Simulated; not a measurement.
**BaMn2P2: parallel and opposed starts**

Wanted: the moments of BaMn2P2 and the energy of each order that was tried.

Main program and level: unnamed code; PBE; plane-wave spin-polarised DFT, collinear, default PAW files, self-consistent single point.

**What experiment says.**

“Short- and long-range magnetic order in LaMnAsO” (2015, arxiv:1512.07085) quotes from earlier work for BaMn2P2 (literature sample): moment (ordered moment per Mn at low temperature) 4.2 ± 0.1 μB [literature value in a comparison table; exact low temperature not stated].

In doubt: couplings from runs with rigid moments are approximate, which bears on exchange couplings and what follows from them.

## (1) The starting structure

The structure is tetragonal, space group I4/mmm (No. 139). Conventional cell: a = 4.037 Å, b = 4.037 Å, c = 13.061 Å, α = 90.00°, β = 90.00°, γ = 90.00°. Nearest to Ba lie 8 P at 3.41 Å. Nearest to Mn lie 4 P at 2.46 Å. Nearest to P lie 4 Mn at 2.46 Å and 4 Ba at 3.41 Å. Farther neighbours are not listed.

## (2) Start 1: ferro ++

The first start has every moment pointing the same way.

input.yaml reads:

```yaml
crystal:
  lattice:
    - [-2.0185, 2.0185, 6.5305]
    - [2.0185, -2.0185, 6.5305]
    - [2.0185, 2.0185, -6.5305]
  atoms:
    - { symbol: Ba, position: [0.0, 0.0, 0.0] }
    - { symbol: Mn, position: [0.75, 0.25, 0.5], spin: 3.5 }
    - { symbol: Mn, position: [0.25, 0.75, 0.5], spin: 3.5 }
    - { symbol: P, position: [0.357, 0.357, 0.0] }
    - { symbol: P, position: [0.643, 0.643, 0.0] }
magnetization:
  spin_polarized: true
kpoints:
  mp_grid: { grid: [16, 16, 16] }
hamiltonian:
  xc: pbe
scf:
  occupations: { method: fermi_dirac, width: 0.05 }
  lower_state_search: "off"
checkpoint:
  write: ground.run
  compress: false
  write_wavefunctions: false
  write_every: 100000
```

Started as:

```console
$ dft run input.yaml --threads 4 --pin off --max-ram 8192MiB --backend cpu --events-out ev --progress --plain --runs-dir out
```

Numbers of over 12 decimals in the logs are rounded to 6 here.

The program printed:

```text
basis.fft_grid_basis auto: the FFT boxes are laid along the combinations [[1, 0, 1], [0, 1, 1], [0, 0, 1]] of the cell's own vectors, 4.037, 4.037 and 7.127 Å long. The dense box has 27×27×48 points. Along the cell's own vectors, as sized, it would have 48×48×48, 3.16 times as many. Of the 16 symmetry operations that the crystal satisfies within crystal.symmetry.tolerance (time reversal apart; of a slab, those that k [...]
Engine: dft, aarch64-unknown-linux-gnu
Pseudopotentials: kind: paw
Pseudopotential: Ba, paw, valence charge 10, recommended cutoff 420 eV (normal), Ba.paw
Pseudopotential: Mn, paw, valence charge 15, recommended cutoff 420 eV (normal), Mn.paw
Pseudopotential: P, paw, valence charge 5, recommended cutoff 420 eV (normal), P.paw
Functional definition: PBE
  parameter kappa = 0.804
  parameter beta = 0.066725
  exchange = pbe_x(kappa = kappa, mu = beta*pi^2/3)
  correlation = pbe_c(beta = beta)
Crystal: 5 atoms, lattice volume = 106.430 Å³
Basis set: ecut = 420 eV, 2073 PW (Γ), FFT grids on a1+a3, a2+a3, a3
Bands: 35, of which v1, the nominal top of the filled ones, is band 25 counted from 1 (24 counted from 0)
Symmetry: 16 space group operations
Space group: I4/mmm (ITA 139), of the structure as read, at distance tolerance 4.7e-5 Å
Magnetic group: BNS 139.531 (UNI 1191), of the structure as read, at distance tolerance 4.7e-5 Å
k-points: 349 of 4096
Non-local potential: Ba, projectors of the file, l = 0: 3, l = 1: 2, l = 2: 2, l = 3: 2
Non-local potential: Mn, projectors of the file, l = 0: 3, l = 1: 2, l = 2: 3, l = 3: 1
Non-local potential: P, projectors of the file, l = 0: 2, l = 1: 2, l = 2: 2
PAW form: soft (Blöchl's): semilocal exchange-correlation on the pseudo side does not see the compensation charge
PAW one-centre angular grid: Ba, 194 points (default); XC on 64 Gauss nodes
PAW one-centre angular grid: Mn, 590 points (default); XC on 64 Gauss nodes
PAW one-centre angular grid: P, 110 points (default); XC on 64 Gauss nodes
Initial density: superposition of atomic densities (chi_scale 0.1, normalization cell, long waves kept (reshape's long-wave potential 0.04 eV rms))
Starting moments: Σ|m| = 7 μB on 2 of 5 sites
Initial wavefunctions: pseudopotential atomic-orbital guess
Functional: x = pbe(κ = 0.804, μ = 0.219515), c = pbe(β = 0.066725)
iter 1 solved again at ethr=2.16e-3 eV; its pass at ethr=3.10e-3 eV (dr2=1.08e0 eV) is discarded
SCF iter   1: F=—  HF=-15261.824200 eV  |F-HF|=—  |Δ(HF+E_count)|=         —  Δρ=1.49e-2 (↑1.49e-2 ↓1.42e-2)  dr2=1.20e0  dr2_m=6.47e-2  M=6.379 μB ∫|m|=6.837 μB  β_m=0.30  ethr=2.16e-3  ⟨swp⟩=1.1  Hψ=166715  notcnv=0
Mixer restart at iter 1: flushing history
preconditioner: auto → Kerker (q_TF=auto, 2.406 Å⁻¹)  [metal: Δε(μ)=0.000 eV  Ē_g=8.022 eV  σ=0.050 eV  W_gap=0.00  n_scr=32 (ndim 8)  ℏωp=20.4 eV  f_vac=0.000  D(μ)=5.40/eV (n_scr^D=50)]
spin=Collinear: Kerker preconditioning applied to the charge; magnetization (m = ρ↑ − ρ↓) channel mixes plain (no charge-response kernel on spin).
spin-set hold released at iteration 1 (the charge has settled, or the pull on large starting moments outlasts its swing): the magnetisation degrees of freedom join the quasi-Newton model from the next iteration; the mixer history was flushed
SCF iter   2: F=—  HF=-15261.756788 eV  |F-HF|=—  |Δ(HF+E_count)|=   6.74e-2  Δρ=1.26e-2 (↑9.93e-3 ↓1.26e-2)  dr2=5.35e-1  dr2_m=4.16e-2  M=6.288 μB ∫|m|=6.789 μB  β_m=0.60  ethr=2.16e-3  ⟨swp⟩=2.6  Hψ=31744  notcnv=0  defer=5
SCF iter   3: F=—  HF=-15261.773689 eV  |F-HF|=—  |Δ(HF+E_count)|=   1.69e-2  Δρ=1.80e-2 (↑1.80e-2 ↓5.92e-3)  dr2=7.48e-1  dr2_m=5.22e-2  M=6.082 μB ∫|m|=6.664 μB  β_m=0.50  ethr=1.07e-3  ⟨swp⟩=4.0  Hψ=50816  notcnv=0  defer=66
SCF iter   4: F=—  HF=-15261.704581 eV  |F-HF|=—  |Δ(HF+E_count)|=   6.91e-2  Δρ=3.84e-3 (↑3.49e-3 ↓3.84e-3)  dr2=1.14e-2  dr2_m=1.05e-2  M=5.937 μB ∫|m|=6.588 μB  β_m=0.75  ethr=1.07e-3  ⟨swp⟩=3.2  Hψ=41305  notcnv=0  defer=1472
SCF iter   5: F=—  HF=-15261.711730 eV  |F-HF|=—  |Δ(HF+E_count)|=   7.15e-3  Δρ=4.07e-3 (↑4.07e-3 ↓1.62e-3)  dr2=6.21e-3  dr2_m=7.17e-3  M=5.761 μB ∫|m|=6.428 μB  β_m=0.87  ethr=2.29e-5  ⟨swp⟩=2.3  Hψ=45006  notcnv=0  defer=1510
SCF iter   6: F=—  HF=-15261.714959 eV  |F-HF|=—  |Δ(HF+E_count)|=   3.23e-3  Δρ=2.35e-3 (↑2.35e-3 ↓1.67e-3)  dr2=2.47e-3  dr2_m=3.68e-3  M=5.624 μB ∫|m|=6.296 μB  β_m=0.55  ethr=1.24e-5  ⟨swp⟩=2.5  Hψ=40600  notcnv=0  defer=1511
SCF iter   7: F=—  HF=-15261.718283 eV  |F-HF|=—  |Δ(HF+E_count)|=   3.32e-3  Δρ=1.63e-3 (↑1.63e-3 ↓1.49e-3)  dr2=9.88e-4  dr2_m=2.25e-3  M=5.428 μB ∫|m|=6.111 μB  β_m=0.12  ethr=4.95e-6  ⟨swp⟩=2.4  Hψ=43795  notcnv=0  defer=1511
SCF iter   8: F=—  HF=-15261.720011 eV  |F-HF|=—  |Δ(HF+E_count)|=   1.73e-3  Δρ=1.62e-3 (↑1.40e-3 ↓1.62e-3)  dr2=1.06e-3  dr2_m=1.97e-3  M=5.319 μB ∫|m|=6.010 μB  β_m=0.98  ethr=1.98e-6  ⟨swp⟩=2.6  Hψ=44917  notcnv=0  defer=1511
[...]
SCF iter  12: F=—  HF=-15261.731030 eV  |F-HF|=—  |Δ(HF+E_count)|=   2.97e-3  Δρ=2.60e-3 (↑2.60e-3 ↓1.47e-3)  dr2=3.97e-3  dr2_m=3.33e-3  M=4.671 μB ∫|m|=5.386 μB  β_m=0.15  ethr=1.98e-6  ⟨swp⟩=2.3  Hψ=45614  notcnv=0  defer=1317
SCF iter  13: F=—  HF=-15261.733109 eV  |F-HF|=—  |Δ(HF+E_count)|=   2.08e-3  Δρ=1.85e-3 (↑1.85e-3 ↓1.48e-3)  dr2=2.23e-3  dr2_m=2.12e-3  M=4.556 μB ∫|m|=5.270 μB  β_m=0.99  ethr=1.98e-6  ⟨swp⟩=2.2  Hψ=43368  notcnv=0  defer=1318
SCF iter  14: F=—  HF=-15261.733053 eV  |F-HF|=—  |Δ(HF+E_count)|=   5.61e-5  Δρ=2.47e-3 (↑2.47e-3 ↓1.13e-3)  dr2=1.82e-3  dr2_m=2.83e-3  M=4.278 μB ∫|m|=4.976 μB  β_m=0.88  ethr=1.98e-6  ⟨swp⟩=2.8  Hψ=47783  notcnv=0  defer=1319
SCF iter  15: F=—  HF=-15261.734292 eV  |F-HF|=—  |Δ(HF+E_count)|=   1.24e-3  Δρ=1.21e-3 (↑1.21e-3 ↓5.48e-4)  dr2=9.00e-4  dr2_m=6.97e-4  M=4.468 μB ∫|m|=5.172 μB  β_m=0.94  ethr=1.98e-6  ⟨swp⟩=2.5  Hψ=49848  notcnv=0  defer=1258
SCF iter  16: F=—  HF=-15261.734776 eV  |F-HF|=—  |Δ(HF+E_count)|=   4.84e-4  Δρ=4.24e-4 (↑4.24e-4 ↓2.66e-4)  dr2=1.69e-4  dr2_m=8.73e-5  M=4.408 μB ∫|m|=5.108 μB  β_m=0.91  ethr=1.80e-6  ⟨swp⟩=2.4  Hψ=43884  notcnv=0  defer=1262
SCF iter  17: F=—  HF=-15261.734816 eV  |F-HF|=—  |Δ(HF+E_count)|=   4.05e-5  Δρ=9.28e-5 (↑8.03e-5 ↓9.28e-5)  dr2=7.18e-6  dr2_m=6.19e-6  M=4.375 μB ∫|m|=5.073 μB  β_m=0.91  ethr=3.38e-7  ⟨swp⟩=2.4  Hψ=40189  notcnv=0  defer=1262
SCF iter  18: F=—  HF=-15261.734811 eV  |F-HF|=—  |Δ(HF+E_count)|=   5.24e-6  Δρ=6.53e-5 (↑6.53e-5 ↓3.05e-5)  dr2=4.40e-6  dr2_m=1.23e-6  M=4.379 μB ∫|m|=5.077 μB  β_m=0.80  ethr=1.44e-8  ⟨swp⟩=2.3  Hψ=41386  notcnv=0  defer=1268
SCF iter  19: F=—  HF=-15261.734810 eV  |F-HF|=—  |Δ(HF+E_count)|=   2.97e-7  Δρ=5.18e-5 (↑5.18e-5 ↓2.00e-5)  dr2=8.57e-7  dr2_m=1.19e-6  M=4.378 μB ∫|m|=5.076 μB  β_m=0.90  ethr=8.80e-9  ⟨swp⟩=1.6  Hψ=28861  notcnv=0  defer=1268
SCF iter  20: F=—  HF=-15261.734811 eV  |F-HF|=—  |Δ(HF+E_count)|=   6.46e-7  Δρ=1.92e-5 (↑1.92e-5 ↓1.13e-5)  dr2=8.60e-8  dr2_m=2.06e-7  M=4.382 μB ∫|m|=5.080 μB  β_m=0.80  ethr=2.00e-10  ⟨swp⟩=2.5  Hψ=86550  notcnv=0
SCF iter  21: F=-15261.734811 eV  HF=-15261.734811 eV  |F-HF|=4.03e-9  |Δ(HF+E_count)|=   1.30e-7  Δρ=5.44e-6 (↑5.44e-6 ↓4.33e-6)  dr2=3.80e-9  dr2_m=2.07e-8  M=4.381 μB ∫|m|=5.079 μB  ethr=1.72e-10  ⟨swp⟩=3.0  Hψ=56835  notcnv=0
SCF 1 converged in 21 iterations: F = -15261.734811 eV  dr2 = 3.80e-9
  greatest PAW one-centre occupation: 1.000 electrons in one spin orbital (limit 2), on the Mn atom at site 2 (counted from 0), in its partial waves of l = 1
SCF converged after 21 iterations
Magnetization: 4.3810 μB (27.1905 up, 22.8095 down)
Absolute magnetization: 5.0803 μB (∫|ρ↑−ρ↓|, with the PAW one-centre terms)
Spin contamination: 0.2293 ħ² per cell (⟨S²⟩ above its minimum at these occupations)
Per-site moments (μB) at R_I (Å): [(-0.00932224, 1.407168), (2.191042, 1.012721), (2.191042, 1.012721), (-0.105199, 1.012721), (-0.105199, 1.012721)]
Free energy (F): -15261.734811 eV
Harris-Foulkes:  -15261.734811 eV  (|F-HF|=4.03e-9)
Internal energy: -15261.698297 eV  (E = F + TS)
E sigma→0 (E₀):  -15261.716554 eV
Entropy (-TS):   -0.036514 eV (-7.303 meV/atom)
Fermi energy:    10.268335 eV
--- Per-component energies (eV) ---
  E_band       = -608.839488
  E_kinetic    = 913.085671
  E_local      = -6455.066356  (includes V_loc(G=0)·N_el)
  E_nonlocal   = 609.427097
  E_hartree    = 2760.643836
  E_xc         = -516.387416
  E_vxc        = -545.516101  (∫ρ·V_xc dr)
  E_paw        = -8966.601880  (= ΣΔE_a)
  E_vpaw       = -652.059384  (= ΣTr[D̂ρ^β])
  E_aug_tail   = -0.000014  (compensation charges beyond the density's cutoff)
  E_ewald      = -3606.799236
  E_smearing   = -0.036514  (= −TS)
  E_closure    = 0.000000  (closes the sum)
  Σ components = -15261.734811   (vs F -15261.734811, Δ=0.00e0)
```

Wall time 77 s (4 threads of Arm Neoverse V2, shared host); peak memory 1.7 GiB.

In the SCF lines HF is the Harris–Foulkes energy and dr2 the Hartree energy of the density residual, in eV; the loop may stop once dr2 is under the threshold and the program's other checks hold. Hψ counts applications of the Hamiltonian.

Site moment by atom:

```tsv
atom	site moment (μB)
Ba1	-0.01
Mn2	2.19
Mn3	2.19
P4	-0.11
P5	-0.11
```

The run ends ferromagnetic, with moments up to 2.19 μB.

## (3) Order 2, typed as antiferro q=(0,1/2,0) +−+−

Wavevectors q are in fractions of the reciprocal vectors of the first cell as typed.

Now an order with opposed moments, at the same cutoff and smearing.

The cell is doubled to 10 atoms to hold this order.

input.yaml, the sections that differ from step 2:

```yaml
crystal:
  lattice:
    - [-2.0185, 2.0185, 6.5305]
    - [4.037, -4.037, 13.061]
    - [2.0185, 2.0185, -6.5305]
  atoms:
    - { symbol: Ba, position: [0.0, 0.0, 0.0] }
    - { symbol: Ba, position: [0.0, 0.5, 0.0] }
    - { symbol: Mn, position: [0.75, 0.125, 0.5], spin: 3.5 }
    - { symbol: Mn, position: [0.75, 0.625, 0.5], spin: -3.5 }
    - { symbol: Mn, position: [0.25, 0.375, 0.5], spin: 3.5 }
    - { symbol: Mn, position: [0.25, 0.875, 0.5], spin: -3.5 }
    - { symbol: P, position: [0.357, 0.1785, 0.0] }
    - { symbol: P, position: [0.357, 0.6785, 0.0] }
    - { symbol: P, position: [0.643, 0.3215, 0.0] }
    - { symbol: P, position: [0.643, 0.8215, 0.0] }
kpoints:
  mp_grid: { grid: [16, 8, 16] }
output:
  write_density: true
  write_potential: true
  elf: true
  volumetric_format: npy
# magnetization, hamiltonian, scf, checkpoint: as in step 2
```

The program printed:

```text
[...]
Crystal: 10 atoms, lattice volume = 212.860 Å³
Basis set: ecut = 420 eV, 4147 PW (Γ), FFT grids on a1, −a1+a2, a1+a3
Bands: 69, of which v1, the nominal top of the filled ones, is band 50 counted from 1 (49 counted from 0)
Symmetry: 4 space group operations
[...]
k-points: 554 of 2048
[...]
Starting moments: Σ|m| = 14 μB on 4 of 10 sites
Starting magnetic order: antiferromagnet; a translation exchanges its spin sublattices: spin-degenerate at every k-point
[...]
SCF iter  13: F=-30524.150919 eV  HF=-30524.150919 eV  |F-HF|=9.09e-11  |Δ(HF+E_count)|=   1.45e-9  Δρ=2.50e-7 (↑2.50e-7 ↓2.50e-7)  dr2=2.47e-10  dr2_m=6.43e-11  M=0.000 μB ∫|m|=14.236 μB  ethr=1.84e-11  ⟨swp⟩=1.3  Hψ=83018  notcnv=0
SCF 1 converged in 13 iterations: F = -30524.150919 eV  dr2 = 2.47e-10
[...]
SCF converged after 13 iterations
an eigenvalue changed by more than its tolerance at an iteration that met the thresholds in force, so the SCF went on 2 times: the last check was not made
the last check of whether an eigenvalue changes by more than its tolerance under the output density was not made (no_room)
Magnetization: 0.0000 μB (50.0000 up, 50.0000 down)
Absolute magnetization: 14.2383 μB (∫|ρ↑−ρ↓|, with the PAW one-centre terms)
[...]
Per-site moments (μB) at R_I (Å): [(-1.0636802124715022e-16, 1.407168), (1.0454923127739071e-16, 1.407168), (3.110783, 1.012721), (-3.110783, 1.012721), (3.110783, 1.012721), (-3.110783, 1.012721), (-0.025374, 1.012721), (0.025374, 1.012721), (-0.025374, 1.012721), (0.025374, 1.012721)]
Free energy (F): -30524.150919 eV
[...]
Internal energy: -30524.081648 eV  (E = F + TS)
E sigma→0 (E₀):  -30524.116283 eV
Entropy (-TS):   -0.069271 eV (-6.927 meV/atom)
Fermi energy:    10.287228 eV
[...]
--- Band table (eV; the first three rows and the last of 1108) ---
  k-point 0 ↑: bands = [... 46 lower, 9.5746, 9.7035, 10.1945, 10.6961, 10.6995, 10.8327, 10.8477, 11.4306, ... 15 higher]
  k-point 1 ↑: bands = [... 46 lower, 9.5662, 9.6156, 10.3070, 10.4881, 10.6539, 10.8349, 10.9854, 11.3872, ... 15 higher]
  k-point 2 ↑: bands = [... 46 lower, 9.4709, 9.5628, 10.2641, 10.4045, 10.5261, 10.8171, 11.1956, 11.3465, ... 15 higher]
  k-point 553 ↓: bands = [... 46 lower, 9.7110, 9.7611, 10.0701, 10.4223, 10.5745, 11.0883, 11.2842, 11.3102, ... 15 higher]
```

Wall time 4 min (4 threads); peak memory 6.5 GiB; 16 min of CPU time.

Site moment by atom:

```tsv
atom	site moment (μB)
Ba1	0.00
Ba2	0.00
Mn3	3.11
Mn4	-3.11
Mn5	3.11
Mn6	-3.11
P7	-0.03
P8	0.03
P9	-0.03
P10	0.03
```

The run ends antiferromagnetic, with moments up to 3.11 μB, 68.1 meV an atom below the first run in free energy.

## (4) Run 3 (antiferro +−)

The density is converged from the given moments; the state reached depends on that start.

input.yaml, the sections that differ from step 3:

```yaml
crystal:
  lattice:
    - [-2.0185, 2.0185, 6.5305]
    - [2.0185, -2.0185, 6.5305]
    - [2.0185, 2.0185, -6.5305]
  atoms:
    - { symbol: Ba, position: [0.0, 0.0, 0.0] }
    - { symbol: Mn, position: [0.75, 0.25, 0.5], spin: 3.5 }
    - { symbol: Mn, position: [0.25, 0.75, 0.5], spin: -3.5 }
    - { symbol: P, position: [0.357, 0.357, 0.0] }
    - { symbol: P, position: [0.643, 0.643, 0.0] }
kpoints:
  mp_grid: { grid: [16, 16, 16] }
# magnetization, hamiltonian, scf, checkpoint: as in step 3
# output: removed
```

The program printed:

```text
[...]
Crystal: 5 atoms, lattice volume = 106.430 Å³
Basis set: ecut = 420 eV, 2073 PW (Γ), FFT grids on a1+a3, a2+a3, a3
Bands: 35, of which v1, the nominal top of the filled ones, is band 25 counted from 1 (24 counted from 0)
Symmetry: 8 space group operations
[...]
k-points: 349 of 4096 (time reversal used)
[...]
Per-site moments (μB) at R_I (Å): [(-2.501573667833963e-7, 1.407168), (3.295769, 1.012721), (-3.295767, 1.012721), (-2.5431115291916023e-6, 1.012721), (-2.5431115291440507e-6, 1.012721)]
Free energy (F): -15262.453654 eV
[...]
Internal energy: -15262.451235 eV  (E = F + TS)
E sigma→0 (E₀):  -15262.452444 eV
Entropy (-TS):   -0.002419 eV (-0.484 meV/atom)
Fermi energy:    10.433723 eV
[...]
[key lines of the parts left out:]
SCF converged after 11 iterations
Magnetization: 0.0000 μB (25.0000 up, 25.0000 down)
```

Wall time 88 s (4 threads); peak memory 1.9 GiB; 5.2 min of CPU time.

Site moment by atom:

```tsv
atom	site moment (μB)
Ba1	0.00
Mn2	3.30
Mn3	-3.30
P4	0.00
P5	0.00
```

The run ends antiferromagnetic, with moments up to 3.30 μB, 144 meV an atom below the first run in free energy.

## (5) Start 4: antiferro q=(0,0,1/2) +−+−

The density is converged from the given moments; the state reached depends on that start.

The cell is doubled to 10 atoms to hold this order.

input.yaml, the sections that differ from step 4:

```yaml
crystal:
  lattice:
    - [-2.0185, 2.0185, 6.5305]
    - [2.0185, -2.0185, 6.5305]
    - [4.037, 4.037, -13.061]
  atoms:
    - { symbol: Ba, position: [0.0, 0.0, 0.0] }
    - { symbol: Ba, position: [0.0, 0.0, 0.5] }
    - { symbol: Mn, position: [0.75, 0.25, 0.25], spin: 3.5 }
    - { symbol: Mn, position: [0.75, 0.25, 0.75], spin: -3.5 }
    - { symbol: Mn, position: [0.25, 0.75, 0.25], spin: 3.5 }
    - { symbol: Mn, position: [0.25, 0.75, 0.75], spin: -3.5 }
    - { symbol: P, position: [0.357, 0.357, 0.0] }
    - { symbol: P, position: [0.357, 0.357, 0.5] }
    - { symbol: P, position: [0.643, 0.643, 0.0] }
    - { symbol: P, position: [0.643, 0.643, 0.5] }
kpoints:
  mp_grid: { grid: [16, 16, 8] }
# magnetization, hamiltonian, scf, checkpoint: as in step 4
```

The program printed:

```text
[...]
Crystal: 10 atoms, lattice volume = 212.860 Å³
Basis set: ecut = 420 eV, 4171 PW (Γ), FFT grids on a1+a2+a3, a2, −a1+a2
Bands: 69, of which v1, the nominal top of the filled ones, is band 50 counted from 1 (49 counted from 0)
[... 1 set-up line as in the run before ...]
[...]
k-points: 333 of 2048
[...]
Starting moments: Σ|m| = 14 μB on 4 of 10 sites
[...]
Free energy (F): -30524.295262 eV
[...]
Internal energy: -30524.277648 eV  (E = F + TS)
E sigma→0 (E₀):  -30524.286455 eV
Entropy (-TS):   -0.017613 eV (-1.761 meV/atom)
Fermi energy:    10.281961 eV
[...]
[key lines of the parts left out:]
SCF converged after 11 iterations
Magnetization: 0.0000 μB (50.0000 up, 50.0000 down)
```

It took 1.9 min on 4 threads; peak memory 4.6 GiB.

The run ends antiferromagnetic, with moments up to 3.29 μB, 82.6 meV an atom below the first run in free energy.

## (6) Ranking

Lowest of the starts tried; no proof of the ground state. Ranking, by row:

```tsv
typed order	final state	order kept	energy over the lowest (meV an atom)	energy (meV a magnetic atom)	largest moment (μB)	net moment (μB a cell)	atoms
antiferro +-	antiferromagnetic	yes	0	0	3.296	0	5
antiferro q=(0,0,1/2) +-+-	antiferromagnetic	yes	61.2	153	3.285	0	10
antiferro q=(0,1/2,0) +-+-	antiferromagnetic	yes	75.64	189.1	3.111	0	10
ferro ++	ferromagnetic	yes	143.8	359.4	2.191	4.381	5
```

## (7) Check by the couplings

Couplings from a run on the lowest state (rigid moments), the nearest shells, then any above a tenth of the largest J:

```tsv
pair	distance (Å)	mean J (meV)	range within the shell (meV)
Mn–Mn	2.85	-58.3	0
Mn–Mn	4.04	-26.1	0
Mn–Mn	5.71	3.83	0
Mn–Mn	6.38	0.884	0
Mn–Mn	6.53	-4.83	0
Mn–Mn	7.13	-0.449	0
Mn–Mn	7.68	-0.523	1.6
Mn–Mn	8.07	1.27	0
```

With E = −Σ J e·e over ordered pairs, summed pair by pair out to 11.42 Å, the orders cost (meV a magnetic atom):

```tsv
typed order	self-consistent	from the couplings
antiferro +-	0.0	0.0
antiferro q=(0,0,1/2) +-+-	153.0	24.1
antiferro q=(0,1/2,0) +-+-	189.1	162.3
ferro ++	359.4	467.4
```

## (8) Outcome

```json
{
 "lowest state found": "antiferromagnetic (typed antiferro +−)",
 "largest site moment in that state": "3.30 μB",
 "net moment a cell in that state": "0 μB",
 "next state": "antiferromagnetic, 153 meV a magnetic atom higher"
}
```

What this shows: Of the runs that finished, the antiferromagnetic state from the start «antiferro +−» lies lowest, with moments up to 3.30 μB, 153 meV a magnetic atom below the next, another antiferromagnetic state. The couplings rank the orders as the self-consistent runs do; the largest miss is 129 meV, on an order at 153 meV.

Caveats: Only free energies at a smearing of 0.05 eV are compared; with states at the Fermi level the differences shift at zero width. Only 4 distinct end states were reached, which is no proof of the ground state: further patterns and wavevectors are not in the ranking. Computed site moments are spin alone, inside a sphere; measured ones hold the orbital part as well. The cell is a database entry; whether it is the phase that this substance takes at low temperature was not checked, so the results belong to this structure alone. The program's own search for lower states was off in the run that this rests on.

Computed beside measured:

```
        quantity  measured             PBE
moment (Mn) (μB)       4.2  3.30 (-21.5 %)
```

Measured values from arxiv:1512.07085 (2015).

Verdict: The moment is off by -21.5 %. No cell relaxation is part of this session.

[Logs and program files are shortened in this print: banners, set-up blocks, solver, clock and traceback lines can be left out without a mark of their own.]

[Logs are printed without paths, hosts, clocks, repeated set-up lines and the standing remarks that a program may print on its own settings, such as how far it seeks lower states.]

[Hosts, paths, dates, database ids (printed as entryN), source tags and the programs' standing remarks are cut or masked in the printed files.]

[Where a cell is said to come from a database of computed structures, the database is the Materials Project.]
